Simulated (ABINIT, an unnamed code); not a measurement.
# Excitons of Al2O3 (Corundum): kernels and approximations, part 2 of 3

Aim: the absorption spectrum of Al2O3 (Corundum) with electron-hole interaction, and what each part of the kernel does.

ABINIT 10.8.3 and the unnamed code; PBE and many-body steps on it, plane waves. Known limits of the many-body steps: not at the basis limit; coarse k mesh; bindings not settled in the k mesh.

So far. Step 5 (Excitons): The lowest state lies at 7.147 eV, 1.297 eV under the direct gap. Step 6 (Triplet (no exchange term)): The lowest triplet lies at 7.148 eV; without spin-orbit coupling triplets are dark, so no spectrum is read.

## Step 7: Beyond Tamm-Dancoff

Level of this step: Bethe-Salpeter equation on PBE with a scissors shift, plane waves, norm-conserving pseudopotentials (ABINIT).

Input file run.abi:

```
acell 3*1.0 Angstrom
rprim 
  2.380249999995 1.374237978213 4.331866666707
  -2.380249999995 1.374237978213 4.331866666707
  -0.000000000000 -2.748475956495 4.331866666685
ntypat 2
znucl 13 8
natom 10
typat 1 1 1 1 2 2 2 2 2 2
xred 
  0.352160000000 0.352160000000 0.352160000000
  0.147840000000 0.147840000000 0.147840000000
  0.647840000000 0.647840000000 0.647840000000
  0.852160000000 0.852160000000 0.852160000000
  0.556680000000 0.943320000000 0.250000000000
  0.250000000000 0.556680000000 0.943320000000
  0.943320000000 0.250000000000 0.556680000000
  0.443320000000 0.056680000000 0.750000000000
  0.750000000000 0.443320000000 0.056680000000
  0.056680000000 0.750000000000 0.443320000000
pp_dirpath "pseudos"
pseudos "Al.upf, O.upf"
ecut 36
ngkpt 2 2 2
nshiftk 1
shiftk 0 0 0
kptopt 1
chksymbreak 0
istwfk *1
occopt 1
irdwfk 1
optdriver 99
bs_calctype 1
mbpt_sciss 2.178 eV
bs_loband 15
nband 26
bs_exchange_term 1
bs_coulomb_term 11
bs_coupling 1
bs_algorithm 1
bs_freq_mesh 0 12 0.1 eV
zcut 0.15 eV
ecuteps 3.6
ecutwfn 18
inclvkb 2
irdscr 1
indata_prefix "in"
outdata_prefix "out"
tmpdata_prefix "tmp"
```

Started as:

```bash
> OMP_NUM_THREADS=1 mpirun -n 4 abinit run.abi > log
```

Numbers of over 12 decimals in the logs are rounded to 6 here.

What it wrote:

```text
.Version 10.8.3 of ABINIT. v10.8.2 released Aug 2026.

 Symmetries : space group R-3 c (#167); Bravais hR (rhombohedral)
[... echo of the input left out ...]
== DATASET  1 ==================================================================
-   mpi_nproc: 4, omp_nthreads: 1 (-1 if OMP is not activated)

--- !DatasetInfo
iteration_state: {dtset: 1, }
dimensions: {natom: 10, nkpt: 4, mband: 26, nsppol: 1, nspinor: 1, nspden: 1, mpw: 2110, }
cutoff_energies: {ecut:  18.0, pawecutdg:  -1.0, }
electrons: {nelect:   4.80000000E+01, charge:   0.00000000E+00, occopt:   1.00000000E+00, tsmear:   1.00000000E-02, }

 Exciton: Calculation of dielectric properties by solving the Bethe-Salpeter equation
 in frequency domain and reciprocal space on a transitions basis set.
 Based on a program developed by L. Reining, V. Olevano, F. Sottile,
 S. Albrecht, and G. Onida. Incorporated in ABINIT by M. Giantomassi.

.Using double precision arithmetic ; gwpc =  8

[... cell and pseudopotentials left out ...]
--------------------------------------------------------------------------------

 ==== K-mesh for the wavefunctions ====
 Number of points in the irreducible wedge :     4
[... list of points left out ...]
 Together with 12 symmetry operations and time-reversal symmetry
 yields     8 points in the full Brillouin Zone.

 ==== Q-mesh for the screening function ====
 Number of points in the irreducible wedge :     4
[... list of points left out ...]
 Together with 12 symmetry operations and time-reversal symmetry
 yields     8 points in the full Brillouin Zone.

 vcoul_init : cutoff-mode = AUXILIARY_FUNCTION
 q-points for optical limit:   1
     1)      0.000010    0.000020    0.000030
 setmesh: FFT mesh size selected  =    30x   30x   30
          total number of points  =        27000

[...]
q = (  0.000000  1.181896  0.000000) [r.l.u.]
 q = (  0.000000  0.000000  1.181896) [r.l.u.]
 q = (  0.715882 -0.715882  0.000000) [r.l.u.]
 q = (  0.413315  0.413315 -0.826630) [r.l.u.]
 q = (  1.302849  1.302849  1.302849) [r.l.u.]
 Number of electrons calculated from density =   47.9440; Expected =   48.0000
 average of density, n =  0.083566
 r_s =    1.4189
 omega_plasma =   27.8849 [eV]

. Writing resonant excitonic Hamiltonian on file out_BSR; file size=   0.00 [Gb].
. Writing coupling excitonic Hamiltonian on file out_BSC; file size=   0.00 [Gb].
. Direct diagonalization of the full excitonic Hamiltonian, Matrix size= 320
. Using LAPACK sequential version to solve FHv = ev with H positive definite.
 First excitonic eigenvalue:    7.18 [eV].
 Last  excitonic eigenvalue:   13.29 [eV].

 GW  direct gap       8.44  0.00 [eV]
 EXC direct gap       7.18  0.00 [eV]
 EXC binding energy   1.27  0.00 [eV]

 Excitonic eigenvalues up to the GW energy gap [eV]
161 (  7.18  0.00)
162 (  7.22  0.00)
163 (  7.22  0.00)
164 (  7.67  0.00)
165 (  7.67  0.00)

 Macroscopic dielectric function:
 omega [eV] <KS_RPA_nlf>  <GW_RPA_nlf>  <BSE>
   0.0000   1.7211   0.0000   1.5806   0.0000   1.6899  -0.0000
   0.1000   1.7212   0.0003   1.5806   0.0001   1.6900   0.0002
   0.2000   1.7215   0.0006   1.5808   0.0003   1.6902   0.0005
[...]
0.8000   1.7274   0.0024   1.5836   0.0012   1.6952   0.0020
   0.9000   1.7290   0.0027   1.5844   0.0013   1.6967   0.0023

 Writing KS-RPA macroscopic dielectric function without local fields to file: out_RPA_NLF_MDF
 Writing GW-RPA macroscopic dielectric function without local fields to file: out_GW_NLF_MDF
 Writing EXC Macroscopic dielectric function to file: out_EXC_MDF

== END DATASET(S) ==============================================================
================================================================================

 -outvars: echo values of variables after computation  --------
           etotal      0.0000000000E+00
            nband          26
             nkpt           4
          spgroup         167
 [... the other variables as echoed above ...]

 Calculation completed.
```

This step gave:

- direct gap of the transition levels: 8.444 eV
- transitions in the window: 160
- lowest state: 7.18 eV
- binding of the lowest state below the direct gap: 1.264 eV
- Coulomb term of one mesh cell: 1.488 eV

The binding is 0.85 times the screened Coulomb term of one mesh cell (1.49 eV), so it is not shown settled.

The lowest state lies at 7.180 eV, 1.264 eV under the direct gap.

## Step 8: Dielectric constant by perturbation theory

This step: unnamed code; DFT, PBE, linear response to an electric field, plane waves, PAW.

The response to a uniform field gives ε∞, a yardstick for the screening that GW builds on its mesh.

Input file input.yaml:

```yaml
crystal:
  lattice:
    - [2.38025, 1.3742379782, 4.3318666667]
    - [-2.38025, 1.3742379782, 4.3318666667]
    - [0.0, -2.7484759565, 4.3318666667]
  atoms:
    - { symbol: Al, position: [0.35216, 0.35216, 0.35216] }
    - { symbol: Al, position: [0.14784, 0.14784, 0.14784] }
    - { symbol: Al, position: [0.64784, 0.64784, 0.64784] }
    - { symbol: Al, position: [0.85216, 0.85216, 0.85216] }
    - { symbol: O, position: [0.55668, 0.94332, 0.25] }
    - { symbol: O, position: [0.25, 0.55668, 0.94332] }
    - { symbol: O, position: [0.94332, 0.25, 0.55668] }
    - { symbol: O, position: [0.44332, 0.05668, 0.75] }
    - { symbol: O, position: [0.75, 0.44332, 0.05668] }
    - { symbol: O, position: [0.05668, 0.75, 0.44332] }
kpoints:
  mp_grid: { grid: [6, 6, 6] }
hamiltonian:
  xc: pbe
scf:
  occupations: { method: fixed }
dielectric: {}
```

Started as:

```bash
> dft run input.yaml --threads 4 --pin off --max-ram 7372MiB --backend cpu --events-out ev --progress --plain --runs-dir out
```

What it wrote:

```text
Engine: dft, aarch64-unknown-linux-gnu
Pseudopotentials: kind: paw
Pseudopotential: Al, paw, valence charge 3, recommended cutoff 420 eV (normal), Al.paw
Pseudopotential: O, paw, valence charge 6, recommended cutoff 420 eV (normal), O.paw
Functional definition: PBE
  parameter kappa = 0.804
  parameter beta = 0.066725
  exchange = pbe_x(kappa = kappa, mu = beta*pi^2/3)
  correlation = pbe_c(beta = beta)
[...]
site 5:
[...]
site 6:
[...]
site 7:
[...]
site 8:
[...]
-0.31489   -0.18180   -1.96571
    site 9:
        -1.93745   -0.08608    0.23326
        -0.08608   -2.03684   -0.13467
         0.31489   -0.18180   -1.96571
  Z* charge neutrality: 8.402e-5 e pre-enforcement
  k-mesh period / interband length: 28.6 Å / 1.25 Å = 22.92 at k = (0.0000, 0.0000, 0.0000), direct gap 6.217 eV — 14 or more, which is no proof of convergence
[key lines of the parts left out:]
SCF converged after 7 iterations
Free energy (F): -5569.550868 eV
Fermi energy:    7.750930 eV
```

Run time: 29 s. Hardware: 4 threads; peak memory 0.93 GiB; 1.8 min of CPU time.

The field response gives a mean ε∞ of 3.24, which the model screening below takes as its input.

## Step 9: Model screening

This step: ABINIT 10.8.3; Bethe-Salpeter equation on PBE with a scissors shift, plane waves, norm-conserving pseudopotentials.

run.abi, as its differences from that of step 7:

```diff
@@ -34,9 +34,9 @@
 mbpt_sciss 2.178 eV
-bs_loband 15
-nband 26
+bs_loband 9
+nband 29
 bs_exchange_term 1
-bs_coulomb_term 11
-bs_coupling 1
-bs_algorithm 1
-bs_freq_mesh 0 12 0.1 eV
+bs_coulomb_term 21
+bs_coupling 0
+bs_algorithm 2
+bs_freq_mesh 0 14 0.1 eV
 zcut 0.15 eV
@@ -45,3 +45,6 @@
 inclvkb 2
-irdscr 1
+mdf_epsinf 3.24
+irdden 1
+bs_haydock_niter 300
+bs_haydock_tol -0.02 0
 indata_prefix "in"
```

Started as:

```bash
> OMP_NUM_THREADS=1 mpirun -n 4 abinit run.abi > log
```

What it wrote:

```text
.Version 10.8.3 of ABINIT. v10.8.2 released Aug 2026.

 Symmetries : space group R-3 c (#167); Bravais hR (rhombohedral)
[... echo of the input left out ...]
== DATASET  1 ==================================================================
-   mpi_nproc: 4, omp_nthreads: 1 (-1 if OMP is not activated)

--- !DatasetInfo
iteration_state: {dtset: 1, }
dimensions: {natom: 10, nkpt: 4, mband: 29, nsppol: 1, nspinor: 1, nspden: 1, mpw: 2110, }
cutoff_energies: {ecut:  18.0, pawecutdg:  -1.0, }
[...]
0.1000   2.2178   0.0004   2.0012   0.0002   2.2089   0.0004
   0.2000   2.2182   0.0008   2.0014   0.0004   2.2092   0.0008
[...]
0.8000   2.2262   0.0032   2.0055   0.0017   2.2168   0.0030
   0.9000   2.2284   0.0036   2.0067   0.0019   2.2190   0.0034

== END DATASET(S) ==============================================================
================================================================================

 -outvars: echo values of variables after computation  --------
           etotal      0.0000000000E+00
            nband          29
             nkpt           4
          spgroup         167
 [... the other variables as echoed above ...]

 Calculation completed.
```

This step gave:

```yaml
direct_gap_of_the_transition_levels: 8.444 eV
transitions_in_the_window: 640
coulomb_term_of_one_mesh_cell: 1.436 eV
```

## Step 10: Empty states on the mesh, 4×4×4 mesh, 46 bands

This step: DFT, PBE, plane waves, norm-conserving pseudopotentials.

run.abi, as its differences from that of step 9:

```diff
@@ -23,28 +23,15 @@
 ecut 36
-ngkpt 2 2 2
+ngkpt 4 4 4
 nshiftk 1
-shiftk 0 0 0
-kptopt 1
+shiftk 0.11 0.21 0.31
+kptopt 3
 chksymbreak 0
+iscf -2
+irdden 1
 istwfk *1
-occopt 1
-irdwfk 1
-optdriver 99
-bs_calctype 1
-mbpt_sciss 2.178 eV
-bs_loband 9
-nband 29
-bs_exchange_term 1
-bs_coulomb_term 21
-bs_coupling 0
-bs_algorithm 2
-bs_freq_mesh 0 14 0.1 eV
-zcut 0.15 eV
-ecuteps 3.6
-ecutwfn 18
-inclvkb 2
-mdf_epsinf 3.24
-irdden 1
-bs_haydock_niter 300
-bs_haydock_tol -0.02 0
+nband 46
+nbdbuf 4
+tolwfr 1e-09
+nstep 60
+prtvol 0
 indata_prefix "in"
```

What it wrote:

```text
.Version 10.8.3 of ABINIT. v10.8.2 released Aug 2026.

 Symmetries : space group R-3 c (#167); Bravais hR (rhombohedral)
[... echo of the input left out ...]
== DATASET  1 ==================================================================
-   mpi_nproc: 4, omp_nthreads: 1 (-1 if OMP is not activated)

--- !DatasetInfo
iteration_state: {dtset: 1, }
dimensions: {natom: 10, nkpt: 64, mband: 46, nsppol: 1, nspinor: 1, nspden: 1, mpw: 5941, }
cutoff_energies: {ecut:  36.0, pawecutdg:  -1.0, }
[...]
0.42423    0.52959    0.58411    0.61440    0.61756    0.62032    0.64101    0.64871
   0.65505    0.68555    0.72493    0.72798    0.73229    0.73423    0.73813    0.77352
   0.77616    0.86281    0.86418    0.87502    0.87857    0.90337
 prteigrs : prtvol=0 or 1, do not print more k-points.

== END DATASET(S) ==============================================================
================================================================================

 -outvars: echo values of variables after computation  --------
            nband          46
             nkpt          64
          spgroup         167
 [... the other variables as echoed above ...]

 Calculation completed.
```

This step gave:

* gap: 6.395 eV
* k of the valence top: 0.0275, 0.0525, 0.0775
* k of the conduction bottom: 0.0275, 0.0525, 0.0775
* least direct gap: 6.395 eV
* k points computed: 64
* lowest point of the top converged band, above the valence top: 15.79 eV

On this mesh the gap is 6.395 eV.

## Step 11: Denser, shifted k mesh (4×4×4)

This step: Bethe-Salpeter equation on PBE with a scissors shift, plane waves, norm-conserving pseudopotentials.

run.abi, as its differences from that of step 10:

```diff
@@ -28,10 +28,23 @@
 chksymbreak 0
-iscf -2
+istwfk *1
+occopt 1
+irdwfk 1
+optdriver 99
+bs_calctype 1
+mbpt_sciss 2.178 eV
+bs_loband 9
+nband 30
+bs_exchange_term 1
+bs_coulomb_term 21
+bs_coupling 0
+bs_algorithm 2
+bs_freq_mesh 0 15 0.1 eV
+zcut 0.15 eV
+ecuteps 3
+ecutwfn 18
+inclvkb 2
+mdf_epsinf 3.24
 irdden 1
-istwfk *1
-nband 46
-nbdbuf 4
-tolwfr 1e-09
-nstep 60
-prtvol 0
+bs_haydock_niter 300
+bs_haydock_tol -0.02 0
 indata_prefix "in"
```

What it wrote:

```text
.Version 10.8.3 of ABINIT. v10.8.2 released Aug 2026.

 Symmetries : space group R-3 c (#167); Bravais hR (rhombohedral)
[... echo of the input left out ...]
== DATASET  1 ==================================================================
-   mpi_nproc: 4, omp_nthreads: 1 (-1 if OMP is not activated)

--- !DatasetInfo
iteration_state: {dtset: 1, }
dimensions: {natom: 10, nkpt: 64, mband: 30, nsppol: 1, nspinor: 1, nspden: 1, mpw: 2114, }
cutoff_energies: {ecut:  18.0, pawecutdg:  -1.0, }
[...]
0.1000   2.2576   0.0003   2.0476   0.0002   2.2791   0.0004
   0.2000   2.2580   0.0007   2.0478   0.0004   2.2794   0.0007
[...]
0.8000   2.2647   0.0027   2.0516   0.0015   2.2865   0.0029
   0.9000   2.2667   0.0031   2.0527   0.0017   2.2885   0.0032

== END DATASET(S) ==============================================================
================================================================================

 -outvars: echo values of variables after computation  --------
           etotal      0.0000000000E+00
            nband          30
             nkpt          64
          spgroup         167
 [... the other variables as echoed above ...]

 Calculation completed.
```

Numbers from this step:

| Item | Value |
| --- | --- |
| direct gap of the transition levels | 8.572 eV |
| transitions in the window | 6144 |
| Coulomb term of one mesh cell | 0.7181 eV |

The ε₂ has structure finer than the step of the table below, so its rows give means over 0.5 eV, whole bins alone (the curve runs from 0 to 15 eV). Peaks (eV: height): BSE 7.80: 2.66, 8.60: 3.23, 11.50: 4.26; no electron-hole interaction 13.60: 5.37; Kohn-Sham, no shift 11.40: 5.38.

Mean over the three Cartesian directions of q; broadening 0.15 eV; transition window only. Limits: finite bands, cutoff and mesh; exciton not shown settled in the k mesh. Table of ε₂ by photon energy; means over each step:

```csv
photon energy (eV),BSE,no electron-hole interaction,"Kohn-Sham, no shift"
0.5,0.00176,9.5e-4,0.00168
1.0,0.00358,0.00186,0.00341
1.5,0.00550,0.00287,0.00526
2.0,0.00763,0.00393,0.00729
2.5,0.0100,0.00506,0.00962
3.0,0.0128,0.00632,0.0123
3.5,0.0162,0.00772,0.0157
4.0,0.0205,0.00936,0.0201
4.5,0.0260,0.0113,0.0261
5.0,0.0336,0.0136,0.0355
5.5,0.0447,0.0165,0.0541
6.0,0.0625,0.0203,0.139
6.5,0.0961,0.0254,0.397
7.0,0.184,0.0332,0.446
7.5,0.837,0.0469,0.881
8.0,1.81,0.0875,1.07
8.5,2.59,0.362,0.979
9.0,2.80,0.355,1.41
9.5,2.21,0.710,2.03
10.0,3.25,1.10,2.73
10.5,3.79,0.942,3.82
11.0,3.92,1.25,4.72
11.5,4.16,1.79,5.14
12.0,3.34,2.46,4.31
12.5,2.65,3.41,3.90
13.0,2.23,4.42,3.15
13.5,1.98,5.20,2.08
14.0,1.68,4.58,1.50
14.5,1.27,4.01,1.13
```

## Step 12: Empty states on the mesh, 4×4×4 mesh, 46 bands

This step: DFT, PBE, plane waves, norm-conserving pseudopotentials.

run.abi, as its differences from that of step 11:

```diff
@@ -28,23 +28,10 @@
 chksymbreak 0
+iscf -2
+irdden 1
 istwfk *1
-occopt 1
-irdwfk 1
-optdriver 99
-bs_calctype 1
-mbpt_sciss 2.178 eV
-bs_loband 9
-nband 30
-bs_exchange_term 1
-bs_coulomb_term 21
-bs_coupling 0
-bs_algorithm 2
-bs_freq_mesh 0 15 0.1 eV
-zcut 0.15 eV
-ecuteps 3
-ecutwfn 18
-inclvkb 2
-mdf_epsinf 3.24
-irdden 1
-bs_haydock_niter 300
-bs_haydock_tol -0.02 0
+nband 46
+nbdbuf 4
+tolwfr 1e-09
+nstep 60
+prtvol 0
 indata_prefix "in"
```

What it wrote:

```text
.Version 10.8.3 of ABINIT. v10.8.2 released Aug 2026.

 Symmetries : space group R-3 c (#167); Bravais hR (rhombohedral)
[... echo of the input left out ...]
== DATASET  1 ==================================================================
-   mpi_nproc: 4, omp_nthreads: 1 (-1 if OMP is not activated)

--- !DatasetInfo
iteration_state: {dtset: 1, }
dimensions: {natom: 10, nkpt: 64, mband: 46, nsppol: 1, nspinor: 1, nspden: 1, mpw: 5941, }
cutoff_energies: {ecut:  36.0, pawecutdg:  -1.0, }
[...]
0.42423    0.52959    0.58411    0.61440    0.61756    0.62032    0.64101    0.64871
   0.65505    0.68555    0.72493    0.72798    0.73229    0.73423    0.73813    0.77352
   0.77616    0.86281    0.86418    0.87502    0.87857    0.90337
 prteigrs : prtvol=0 or 1, do not print more k-points.

== END DATASET(S) ==============================================================
================================================================================

 -outvars: echo values of variables after computation  --------
            nband          46
             nkpt          64
          spgroup         167
 [... the other variables as echoed above ...]

 Calculation completed.
```

This step gave:

```yaml
gap: 6.395 eV
k_of_the_valence_top: 0.0275, 0.0525, 0.0775
k_of_the_conduction_bottom: 0.0275, 0.0525, 0.0775
least_direct_gap: 6.395 eV
k_points_computed: 64
lowest_point_of_the_top_converged_band_above_the_valence_top: 15.79 eV
```

On this mesh the gap is 6.395 eV.

## Step 13: Denser, shifted k mesh (4×4×4)

This step: Bethe-Salpeter equation on PBE with a scissors shift, plane waves, norm-conserving pseudopotentials.

run.abi, as its differences from that of step 12:

```diff
@@ -28,10 +28,23 @@
 chksymbreak 0
-iscf -2
+istwfk *1
+occopt 1
+irdwfk 1
+optdriver 99
+bs_calctype 1
+mbpt_sciss 2.178 eV
+bs_loband 9
+nband 30
+bs_exchange_term 1
+bs_coulomb_term 21
+bs_coupling 0
+bs_algorithm 2
+bs_freq_mesh 0 15 0.1 eV
+zcut 0.15 eV
+ecuteps 3
+ecutwfn 18
+inclvkb 2
+mdf_epsinf 3.24
 irdden 1
-istwfk *1
-nband 46
-nbdbuf 4
-tolwfr 1e-09
-nstep 60
-prtvol 0
+bs_haydock_niter 300
+bs_haydock_tol -0.02 0
 indata_prefix "in"
```

What it wrote:

```text
.Version 10.8.3 of ABINIT. v10.8.2 released Aug 2026.

 Symmetries : space group R-3 c (#167); Bravais hR (rhombohedral)
[... echo of the input left out ...]
== DATASET  1 ==================================================================
-   mpi_nproc: 4, omp_nthreads: 1 (-1 if OMP is not activated)

--- !DatasetInfo
iteration_state: {dtset: 1, }
dimensions: {natom: 10, nkpt: 64, mband: 30, nsppol: 1, nspinor: 1, nspden: 1, mpw: 2114, }
cutoff_energies: {ecut:  18.0, pawecutdg:  -1.0, }
[...]
0.1000   2.2576   0.0003   2.0476   0.0002   2.2791   0.0004
   0.2000   2.2580   0.0007   2.0478   0.0004   2.2794   0.0007
[...]
0.8000   2.2647   0.0027   2.0516   0.0015   2.2865   0.0029
   0.9000   2.2667   0.0031   2.0527   0.0017   2.2885   0.0032

== END DATASET(S) ==============================================================
================================================================================

 -outvars: echo values of variables after computation  --------
           etotal      0.0000000000E+00
            nband          30
             nkpt          64
          spgroup         167
 [... the other variables as echoed above ...]

 Calculation completed.
```

Numbers from this step:

```
direct gap of the transition levels : 8.572 eV
transitions in the window           : 6144
Coulomb term of one mesh cell       : 0.7181 eV
```

The ε₂ has structure finer than the step of the table below, so its rows give means over 0.5 eV, whole bins alone (the curve runs from 0 to 15 eV). Peaks (eV: height): BSE 7.80: 2.66, 8.60: 3.23, 11.50: 4.26; no electron-hole interaction 13.60: 5.37; Kohn-Sham, no shift 11.40: 5.38.

Mean over the three Cartesian directions of q; broadening 0.15 eV; transition window only. Limits: finite bands, cutoff and mesh; exciton not shown settled in the k mesh. ε₂ against photon energy; means over each step:

(Unchanged from step 11.)

[end of part 2 of 3]

[Paths, hosts, dates, memory and timing lines, banners, echoed tables and standing remarks are left out of the program output.]

[Logs are printed without paths, hosts, clocks, repeated set-up lines and the standing remarks that a program may print on its own settings, such as how far it seeks lower states.]

[Runs of the session that timed out or met a known fault of the program may be left out.]

[Hosts, paths, dates, database ids (printed as entryN), source tags and the programs' standing remarks are cut or masked in the printed files.]

[G0W0 gaps are taken among the corrected bands and points alone; a level outside them can change the order at an edge.]

[Where the unnamed code stands beside ABINIT at settings called matched, ABINIT's density can come from a denser mesh and the files from another edition; pairs whose starting gaps differed by over 0.03 eV were left out, so agreement reads better than it is.]
